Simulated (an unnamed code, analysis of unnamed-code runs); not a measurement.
# CsCaBr3 (Pm-3m), nudged elastic band: V_Br hop (4.0 Å) (q = +1), part 2 of 4

Aim: the barrier of one jump in CsCaBr3 (Pm-3m) at charge +1: V_Br hop (4.0 Å). The model is a cell of 40 host atoms with 1 Br taken out; Br is the atom that moves.

unnamed code; plane-wave PAW DFT, PBEsol; nudged elastic band between two relaxed defect structures at fixed charge in a uniform background.

So far: The starting structure; Relaxation of the start point, charge +1.

## 3. Relaxation of the end point, charge +1

Level of this step: plane-wave PAW DFT, PBEsol; relaxation of all atoms of a defect supercell at fixed charge in a uniform background (unnamed code).

The end point is relaxed in the same cell and settings, so that the two energies compare. Atoms more than 3.2 Å from the middle of the hop start where the first relaxation left them, the nearer ones on or close to their ideal places, with small random displacements.

The input, qp1_c40k1s.end/input.yaml:

```yaml
crystal:
  lattice:
    - [11.27549481, 0.0, 0.0]
    - [0.0, 11.27549481, 0.0]
    - [0.0, 0.0, 11.27549481]
  atoms:
    - { symbol: Cs, position: [-0.02567863, -0.00210108, -0.02417596] }
    - { symbol: Ca, position: [0.25, 0.25, 0.25] }
    - { symbol: Br, position: [0.17612689, -0.0016993, 0.21940773] }
    - { symbol: Br, position: [0.25, 0.5, 0.25] }
    - { symbol: Br, position: [0.25041244, 0.29768193, 0.00574257] }
[... 4 atom lines left out ...]
    - { symbol: Br, position: [0.24796775, 0.23360066, 0.496523] }
    - { symbol: Cs, position: [-0.01363498, 0.49860067, -0.01380048] }
    - { symbol: Ca, position: [0.24062759, 0.76535379, 0.24637967] }
    - { symbol: Br, position: [0.00043503, 0.69061417, 0.25528161] }
    - { symbol: Br, position: [0.24849509, 0.69999936, 0.00529303] }
    - { symbol: Cs, position: [-0.01708566, 0.49754856, 0.51713841] }
[... 5 atom lines left out ...]
    - { symbol: Ca, position: [0.74808537, 0.25013616, 0.24984553] }
[... 1 atom line left out ...]
    - { symbol: Br, position: [0.49140401, 0.21543514, 0.24827425] }
[... 15 atom lines left out ...]
    - { symbol: Br, position: [0.74409594, 0.74704975, 0.4995839] }
total_charge: 1
basis:
  ecutwfc: 420
  xc_grid: 2
hamiltonian:
  xc: pbesol
kpoints:
  mp_grid: { grid: [1, 1, 1], shift: [0.25, 0.25, 0.25] }
scf:
  occupations: { method: fixed }
  max_iter: 120
output:
  forces: true
relax:
  f_tol: 0.02
  max_steps: 70
  random_displacement: { amplitude: 0.01, seed: 8095 }
```

On the command line:

```sh
$ dft run input.yaml --threads 8 --pin off --max-ram 14131MiB --backend cpu --events-out ev --progress --plain --runs-dir out
```

Numbers of over 12 decimals in the logs are rounded to 6 here.

Log:

```text
[...]
Crystal: 39 atoms, lattice volume = 1433.530 Å³
Basis set: ecut = 420 eV, 28113 PW (Γ), exchange–correlation on 160×160×160 points (8 copies of the dense FFT grid, shifted against one another)
Bands: 195, of which v1, the nominal top of the filled ones, is band 156 counted from 1 (155 counted from 0)
Symmetry: 1 space group operations
k-points: 1
[...]
SCF iter   1: F=—  HF=-122056.111591 eV  |F-HF|=—  |Δ(HF+E_count)|=         —  Δρ=2.00e-3  dr2=1.45e-1  ethr=1.77e-3  ⟨swp⟩=14.0  Hψ=1076  notcnv=0  defer=38
[...]
SCF iter   7: F=-122056.072475 eV  HF=-122056.072474 eV  |F-HF|=8.64e-7  |Δ(HF+E_count)|=   1.67e-5  Δρ=3.95e-6  dr2=4.74e-7  ethr=1.44e-9  ⟨swp⟩=3.0  Hψ=672  notcnv=0
SCF 1 converged in 7 iterations: F = -122056.072475 eV  dr2 = 4.74e-7
[...]
- { symbol: Ca, position: [0.242346, 0.750081, 0.249031] }
    - { symbol: Br, position: [-0.004848, 0.693882, 0.249500] }
    - { symbol: Br, position: [0.244832, 0.753660, -0.000997] }
    - { symbol: Cs, position: [-0.006031, 0.510923, 0.520839] }
    - { symbol: Ca, position: [0.245377, 0.750458, 0.749103] }
[...]
- { symbol: Cs, position: [0.493845, -0.013881, -0.016171] }
    - { symbol: Ca, position: [0.727839, 0.242294, 0.249952] }
[...]
- { symbol: Cs, position: [0.496998, -0.017409, 0.517087] }
    - { symbol: Ca, position: [0.745737, 0.250761, 0.747891] }
[...]
- { symbol: Cs, position: [0.497164, 0.510410, -0.009643] }
    - { symbol: Ca, position: [0.748017, 0.750043, 0.249088] }
[...]
- { symbol: Br, position: [0.745025, 0.746608, -0.000832] }
    - { symbol: Cs, position: [0.493816, 0.513664, 0.506218] }
    - { symbol: Ca, position: [0.744701, 0.750590, 0.749348] }
    - { symbol: Br, position: [0.749002, 0.500719, 0.745895] }
    - { symbol: Br, position: [0.495026, 0.742687, 0.750326] }
    - { symbol: Br, position: [0.744372, 0.754432, 0.499303] }
[key lines of the parts left out:]
SCF converged after 6 iterations
Free energy (F): -122056.793335 eV
Fermi energy:    2.167282 eV
```

Run time: 1.8 min. Hardware: 8 threads of Arm Neoverse N1, shared host; peak memory 1.7 GiB.

Step by step:

```tsv
step	energy less that of the first step (eV)	largest force component (eV/Å)
1	0.0000	0.8871
2	-0.5494	0.2620
3	-0.6774	0.1298
4	-0.7036	0.0569
5	-0.7091	0.0263
6	-0.7131	0.0451
7	-0.7156	0.0139
8	-0.7156	0.0139
9	-0.7175	0.0155
10	-0.7189	0.0225
11	-0.7201	0.0177
12	-0.7201	0.0178
13	-0.7209	0.0118
```

The atoms that moved most (Å, from the sites as typed, ahead of the random displacement):

```tsv
atom	dx	dy	dz	length
Br14	-0.042	0.605	-0.071	0.611
Br5	-0.227	-0.552	-0.033	0.598
Br23	0.040	-0.504	0.074	0.511
Br10	-0.401	0.262	-0.043	0.480
Br8	0.030	0.025	-0.435	0.437
Br4	0.388	-0.077	-0.051	0.399
Br17	-0.039	0.025	0.374	0.377
Br3	0.101	0.043	0.349	0.366
```

Neighbours of Br4 at the end:

```tsv
atom	distance (Å)
Ca2	2.838
Ca12	2.936
Cs30	3.750
Cs35	3.778
Br5	3.932
Br10	3.942
Br13	3.970
Br14	4.068
Br19	4.070
Br33	4.083
```

This step gave:

```yaml
free_energy: -122056.7933 eV
r_m_s_move_of_the_farther_half_of_the_atoms: 0.2091 Å
largest_move_from_the_ideal_geometry_of_this_structure_a_common_shift_of_the_far_atoms_taken_out: 0.8802 Å
```

The relaxation gained 0.721 eV and ended with a largest force component of 0.012 eV/Å. The end lies 0.003 eV above the start.

[end of part 2 of 4]

[Logs are printed without paths, hosts, clocks, repeated set-up lines and the standing remarks that a program may print on its own settings, such as how far it seeks lower states.]

[Hosts, paths, dates, database ids (printed as entryN), source tags and the programs' standing remarks are cut or masked in the printed files.]
